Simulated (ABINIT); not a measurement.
# CaO (Fm-3m): G0W0 in ABINIT against the bands in the screening

How does the gap of CaO (Fm-3m) converge in the bands in the screening?

Program: ABINIT 10.8.3. Level of theory: PBE and many-body steps on it, plane waves. Results are calculated unless marked as measured.

### 1. Set-up

It takes space group Fm-3m (No. 225, cubic). The conventional cell has a = 4.807 Å, b = 4.807 Å, c = 4.807 Å, α = 90.00°, β = 90.00°, γ = 90.00°. Nearest to Ca lie 6 O at 2.40 Å. O has 6 Ca at 2.40 Å nearest. Farther neighbours and most contacts between anions are not listed.

The cell and positions are those that the Materials Project relaxed with its own functionals (PBE, PBE+U or r2SCAN), kept fixed.

### 2. Screening, 4×4×4 mesh, 16 bands, screening to 130.6 eV

This step: ABINIT 10.8.3; RPA screening on PBE, plane waves, norm-conserving pseudopotentials.

The RPA dielectric matrix is built and inverted for each q.

Contents of run.abi:

```
acell 3*1.0 Angstrom
rprim 
  -0.000000000000 2.403555696000 2.403555696000
  2.403555696000 -0.000000000000 2.403555696000
  2.403555696000 2.403555696000 -0.000000000000
ntypat 2
znucl 20 8
natom 2
typat 1 2
xred 
  0.000000000000 0.000000000000 0.000000000000
  0.500000000000 0.500000000000 0.500000000000
pp_dirpath "pseudos"
pseudos "Ca.upf, O.upf"
ecut 36
ngkpt 4 4 4
nshiftk 1
shiftk 0 0 0
kptopt 1
chksymbreak 0
istwfk *1
occopt 1
irdwfk 1
optdriver 3
nband 16
ecuteps 4.8
inclvkb 2
awtr 1
symchi 1
indata_prefix "in"
outdata_prefix "out"
tmpdata_prefix "tmp"
```

Command:

```console
> OMP_NUM_THREADS=1 mpirun -n 4 abinit run.abi > log
```

What it wrote:

```text
.Version 10.8.3 of ABINIT. v10.8.2 released Aug 2026.

 Symmetries : space group Fm -3 m (#225); Bravais cF (face-center cubic)
[... echo of the input left out ...]
== DATASET  1 ==================================================================
-   mpi_nproc: 4, omp_nthreads: 1 (-1 if OMP is not activated)

--- !DatasetInfo
iteration_state: {dtset: 1, }
dimensions: {natom: 2, nkpt: 8, mband: 16, nsppol: 1, nspinor: 1, nspden: 1, mpw: 1964, }
cutoff_energies: {ecut:  36.0, pawecutdg:  -1.0, }
electrons: {nelect:   1.60000000E+01, charge:   0.00000000E+00, occopt:   1.00000000E+00, tsmear:   1.00000000E-02, }

 SCREENING: Calculation of the susceptibility and dielectric matrices

 Based on a program developped by R.W. Godby, V. Olevano, G. Onida, and L. Reining.
 Incorporated in ABINIT by V. Olevano, G.-M. Rignanese, and M. Torrent.
.Using double precision arithmetic ; gwpc =  8

[... cell and pseudopotentials left out ...]
--------------------------------------------------------------------------------

 ==== K-mesh for the wavefunctions ====
 Number of points in the irreducible wedge :     8
[... list of points left out ...]
 Together with 48 symmetry operations and time-reversal symmetry
 yields    64 points in the full Brillouin Zone.

 ==== Q-mesh for the screening function ====
 Number of points in the irreducible wedge :     8
[... list of points left out ...]
 Together with 48 symmetry operations and time-reversal symmetry
 yields    64 points in the full Brillouin Zone.

 setmesh: FFT mesh size selected  =    24x   24x   24
          total number of points  =        13824

 vcoul_init : cutoff-mode = AUXILIARY_FUNCTION
 q-points for optical limit:   1
     1)      0.000010    0.000020    0.000030

- screening: taking advantage of time-reversal symmetry
- Maximum band index for partially occupied states nbvw = 8
- Remaining bands to be divided among processors   nbcw = 8
- Number of bands treated by each node ~2

 Number of electrons calculated from density =   16.0000; Expected =   16.0000
 average of density, n =  0.085375
 r_s =    1.4088
 omega_plasma =   28.1852 [eV]

 calculating chi0 at frequencies [eV] :
  1    0.000000E+00    0.000000E+00
  2    0.000000E+00    2.818519E+01

--------------------------------------------------------------------------------
  q-point number  1        q = ( 0.000000, 0.000000, 0.000000) [r.l.u.]
--------------------------------------------------------------------------------
[... chi0 elements left out ...]
 For q-point:  0.000010 0.000020 0.000030
  dielectric constant =   3.5585
  dielectric constant without local fields =   3.8361

  Average fulfillment of the sum rule on Im[epsilon] for q-point    1 :     16.60  [%]
[... wings left out ...]
  q-point number  2        q = ( 0.250000, 0.000000, 0.000000) [r.l.u.]
--------------------------------------------------------------------------------
[... chi0 elements left out ...]
  Average fulfillment of the sum rule on Im[epsilon] for q-point    2 :     42.76  [%]

 [... 6 further q-points ...]
```

It took 2.7 s on 4 MPI ranks of Arm Neoverse V2, shared host; peak memory 0.09 GiB; 10 s of CPU time.

This step gave:

- ε∞ with local fields, on this mesh, along the program's q direction: 3.558
- the same without local fields: 3.836
- plasma frequency: 28.19 eV
- plane waves in the screening matrix: 113

Local fields lower ε∞ by 7 %. On a Γ-centred mesh this coarse the value itself is usually too large, while a short band sum pulls it down.

### 3. 16 bands

The self-energy is evaluated for the states that the input lists, and the levels follow from it, in one-shot runs by the linearised quasiparticle equation.

This step: G0W0 on PBE, plane waves, norm-conserving pseudopotentials.

run.abi: that of step 2 with these lines changed.

```diff
@@ -23,8 +23,17 @@
 irdwfk 1
-optdriver 3
-nband 16
+optdriver 4
+nband 28
+gwcalctyp 0
+ecutsigx 36
+symsigma 1
+nkptgw 2
+kptgw 
+  0.0000000000 0.0000000000 0.0000000000
+  0.5000000000 0.5000000000 0.0000000000
+bdgw 
+  6 12
+  7 10
 ecuteps 4.8
-inclvkb 2
-awtr 1
-symchi 1
+irdscr 1
+ppmodel 1
 indata_prefix "in"
```

What it wrote:

```text
.Version 10.8.3 of ABINIT. v10.8.2 released Aug 2026.

 Symmetries : space group Fm -3 m (#225); Bravais cF (face-center cubic)
[... echo of the input left out ...]
== DATASET  1 ==================================================================
-   mpi_nproc: 4, omp_nthreads: 1 (-1 if OMP is not activated)

--- !DatasetInfo
iteration_state: {dtset: 1, }
dimensions: {natom: 2, nkpt: 8, mband: 28, nsppol: 1, nspinor: 1, nspden: 1, mpw: 1964, }
cutoff_energies: {ecut:  36.0, pawecutdg:  -1.0, }
electrons: {nelect:   1.60000000E+01, charge:   0.00000000E+00, occopt:   1.00000000E+00, tsmear:   1.00000000E-02, }

 SIGMA: Calculation of the GW corrections

 Based on a program developped by R.W. Godby, V. Olevano, G. Onida, and L. Reining.
 Incorporated in ABINIT by V. Olevano, G.-M. Rignanese, and M. Torrent.
.Using double precision arithmetic ; gwpc =  8

[... cell and pseudopotentials left out ...]
--------------------------------------------------------------------------------

 ==== K-mesh for the wavefunctions ====
 Number of points in the irreducible wedge :     8
[... list of points left out ...]
 Together with 48 symmetry operations and time-reversal symmetry
 yields    64 points in the full Brillouin Zone.

 ==== Q-mesh for screening function ====
 Number of points in the irreducible wedge :     8
[... list of points left out ...]
 Together with 48 symmetry operations and time-reversal symmetry
 yields    64 points in the full Brillouin Zone.

 vcoul_init : cutoff-mode = AUXILIARY_FUNCTION
 q-points for optical limit:   1
     1)      0.000010    0.000020    0.000030
 setmesh: FFT mesh size selected  =    36x   36x   36
          total number of points  =        46656

 Number of electrons calculated from density =   16.0000; Expected =   16.0000
 average of density, n =  0.085375
 r_s =    1.4088
 omega_plasma =   28.1852 [eV]

 === KS Band Gaps ===
  >>>> For spin  1
   Minimum direct gap =   4.0354 [eV], located at k-point      :   0.5000  0.5000  0.0000
   Fundamental gap    =   3.6617 [eV], Top of valence bands at :   0.0000  0.0000  0.0000
                                       Bottom of conduction at :   0.5000  0.5000  0.0000
 SIGMA fundamental parameters:
 PLASMON POLE MODEL  1
 number of plane-waves for SigmaX                 1917
 number of plane-waves for SigmaC and W            113
 number of plane-waves for wavefunctions          1917
 number of bands                                    28
 number of independent spin polarizations            1
 number of spinorial components                      1
 number of k-points in IBZ                           8
 number of q-points in IBZ                           8
 number of symmetry operations                      48
 number of k-points in BZ                           64
 number of q-points in BZ                           64
 number of frequencies for dSigma/dE                 9
 frequency step for dSigma/dE [eV]                0.25
 number of omega for Sigma on real axis              0
 max omega for Sigma on real axis  [eV]           0.00
 zcut for avoiding poles [eV]                     0.10

 EPSILON^-1 parameters (SCR file):
 dimension of the eps^-1 matrix on file            113
 dimension of the eps^-1 matrix used               113
 number of plane-waves for wavefunctions          1917
 number of bands                                    16
 number of q-points in IBZ                           8
 number of frequencies                               2
 number of real frequencies                          1
 number of imag frequencies                          1

 matrix elements of self-energy operator (all in [eV])

 Perturbative Calculation

--- !SelfEnergy_ee
iteration_state: {dtset: 1, }
kpoint     : [   0.000,    0.000,    0.000, ]
spin       : 1
KS_gap     :    4.745
QP_gap     :    6.402
Delta_QP_KS:    1.658
data: !SigmaeeData |
     Band     E0 <VxcDFT>   SigX SigC(E0)      Z dSigC/dE  Sig(E)    E-E0       E
        6   5.095 -19.399 -24.614   4.705   0.776  -0.288 -19.795  -0.396   4.699
        7   5.095 -19.399 -24.614   4.705   0.776  -0.288 -19.795  -0.396   4.699
        8   5.095 -19.399 -24.614   4.705   0.776  -0.288 -19.795  -0.396   4.699
        9   9.840 -10.909  -6.359  -3.059   0.846  -0.182  -9.648   1.262  11.101
       10  11.332 -13.905  -6.986  -3.497   0.835  -0.197 -11.046   2.859  14.191
       11  11.332 -13.905  -6.986  -3.497   0.835  -0.197 -11.046   2.859  14.191
       12  11.332 -13.905  -6.986  -3.497   0.835  -0.197 -11.046   2.859  14.191

--- !SelfEnergy_ee
iteration_state: {dtset: 1, }
kpoint     : [   0.500,    0.500,    0.000, ]
spin       : 1
KS_gap     :    4.035
QP_gap     :    6.610
Delta_QP_KS:    2.575
data: !SigmaeeData |
     Band     E0 <VxcDFT>   SigX SigC(E0)      Z dSigC/dE  Sig(E)    E-E0       E
        7   4.721 -18.930 -24.281   4.687   0.777  -0.287 -19.446  -0.516   4.205
        8   4.721 -18.930 -24.281   4.687   0.777  -0.287 -19.446  -0.516   4.205
        9   8.757 -11.435  -5.853  -3.156   0.849  -0.178  -9.376   2.059  10.816
       10  13.145 -16.134  -8.827  -3.504   0.826  -0.211 -12.993   3.142  16.287

== END DATASET(S) ==============================================================
================================================================================

 -outvars: echo values of variables after computation  --------
           etotal      0.0000000000E+00
            nband          28
             nkpt           8
          spgroup         225
 [... the other variables as echoed above ...]

 Calculation completed.
```

Wall time 2.7 s (4 MPI ranks); peak memory 0.13 GiB.

Numbers from this step:

```yaml
g0w0_gap_on_the_points_computed: 6.117 eV
starting_gap_on_the_mesh: 3.662 eV
k_of_the_valence_top: 0, 0, 0
k_of_the_conduction_bottom: 0.5, 0.5, 0
z_at_the_valence_top: 0.776
z_at_the_conduction_bottom: 0.849
least_direct_g0w0_gap_on_the_computed_points: 6.402 eV
```

The gap on the mesh goes from 3.66 eV to 6.12 eV, a correction of +2.46 eV.

### 4. Screening, 4×4×4 mesh, 28 bands, screening to 130.6 eV

This step: RPA screening on PBE, plane waves, norm-conserving pseudopotentials.

run.abi: that of step 3 with these lines changed.

```diff
@@ -23,17 +23,8 @@
 irdwfk 1
-optdriver 4
+optdriver 3
 nband 28
-gwcalctyp 0
-ecutsigx 36
-symsigma 1
-nkptgw 2
-kptgw 
-  0.0000000000 0.0000000000 0.0000000000
-  0.5000000000 0.5000000000 0.0000000000
-bdgw 
-  6 12
-  7 10
 ecuteps 4.8
-irdscr 1
-ppmodel 1
+inclvkb 2
+awtr 1
+symchi 1
 indata_prefix "in"
```

What it wrote:

```text
.Version 10.8.3 of ABINIT. v10.8.2 released Aug 2026.

 Symmetries : space group Fm -3 m (#225); Bravais cF (face-center cubic)
[... echo of the input left out ...]
== DATASET  1 ==================================================================
-   mpi_nproc: 4, omp_nthreads: 1 (-1 if OMP is not activated)

--- !DatasetInfo
iteration_state: {dtset: 1, }
dimensions: {natom: 2, nkpt: 8, mband: 28, nsppol: 1, nspinor: 1, nspden: 1, mpw: 1964, }
cutoff_energies: {ecut:  36.0, pawecutdg:  -1.0, }
electrons: {nelect:   1.60000000E+01, charge:   0.00000000E+00, occopt:   1.00000000E+00, tsmear:   1.00000000E-02, }

 SCREENING: Calculation of the susceptibility and dielectric matrices

 Based on a program developped by R.W. Godby, V. Olevano, G. Onida, and L. Reining.
 Incorporated in ABINIT by V. Olevano, G.-M. Rignanese, and M. Torrent.
.Using double precision arithmetic ; gwpc =  8

[... cell and pseudopotentials left out ...]
--------------------------------------------------------------------------------

 ==== K-mesh for the wavefunctions ====
 Number of points in the irreducible wedge :     8
[... list of points left out ...]
 Together with 48 symmetry operations and time-reversal symmetry
 yields    64 points in the full Brillouin Zone.

 ==== Q-mesh for the screening function ====
 Number of points in the irreducible wedge :     8
[... list of points left out ...]
 Together with 48 symmetry operations and time-reversal symmetry
 yields    64 points in the full Brillouin Zone.

 setmesh: FFT mesh size selected  =    24x   24x   24
          total number of points  =        13824

 vcoul_init : cutoff-mode = AUXILIARY_FUNCTION
 q-points for optical limit:   1
     1)      0.000010    0.000020    0.000030

- screening: taking advantage of time-reversal symmetry
- Maximum band index for partially occupied states nbvw = 8
- Remaining bands to be divided among processors   nbcw = 20
- Number of bands treated by each node ~5

 Number of electrons calculated from density =   16.0000; Expected =   16.0000
 average of density, n =  0.085375
 r_s =    1.4088
 omega_plasma =   28.1852 [eV]

 calculating chi0 at frequencies [eV] :
  1    0.000000E+00    0.000000E+00
  2    0.000000E+00    2.818519E+01

--------------------------------------------------------------------------------
  q-point number  1        q = ( 0.000000, 0.000000, 0.000000) [r.l.u.]
--------------------------------------------------------------------------------
[... chi0 elements left out ...]
 For q-point:  0.000010 0.000020 0.000030
  dielectric constant =   3.6547
  dielectric constant without local fields =   3.9986

  Average fulfillment of the sum rule on Im[epsilon] for q-point    1 :     34.19  [%]
[... wings left out ...]
  q-point number  2        q = ( 0.250000, 0.000000, 0.000000) [r.l.u.]
--------------------------------------------------------------------------------
[... chi0 elements left out ...]
  Average fulfillment of the sum rule on Im[epsilon] for q-point    2 :     58.19  [%]

 [... 6 further q-points ...]
```

Wall time 3.6 s (4 MPI ranks); peak memory 0.39 GiB; 14 s of CPU time.

This step gave:

| Quantity | Value |
| --- | --- |
| ε∞ with local fields, on this mesh, along the program's q direction | 3.655 |
| the same without local fields | 3.999 |
| plasma frequency | 28.19 eV |
| plane waves in the screening matrix | 113 |

[end of part 1 of 2]

[Paths, hosts, dates, memory and timing lines, banners, echoed tables and standing remarks are left out of the program output.]

[Logs are printed without paths, hosts, clocks, repeated set-up lines and the standing remarks that a program may print on its own settings, such as how far it seeks lower states.]

[Runs of the session that timed out or met a known fault of the program may be left out.]

[Hosts, paths, dates, database ids (printed as entryN), source tags and the programs' standing remarks are cut or masked in the printed files.]

[G0W0 gaps are taken among the corrected bands and points alone; a level outside them can change the order at an edge.]

[Where the unnamed code stands beside ABINIT at settings called matched, ABINIT's density can come from a denser mesh and the files from another edition; pairs whose starting gaps differed by over 0.03 eV were left out, so agreement reads better than it is.]
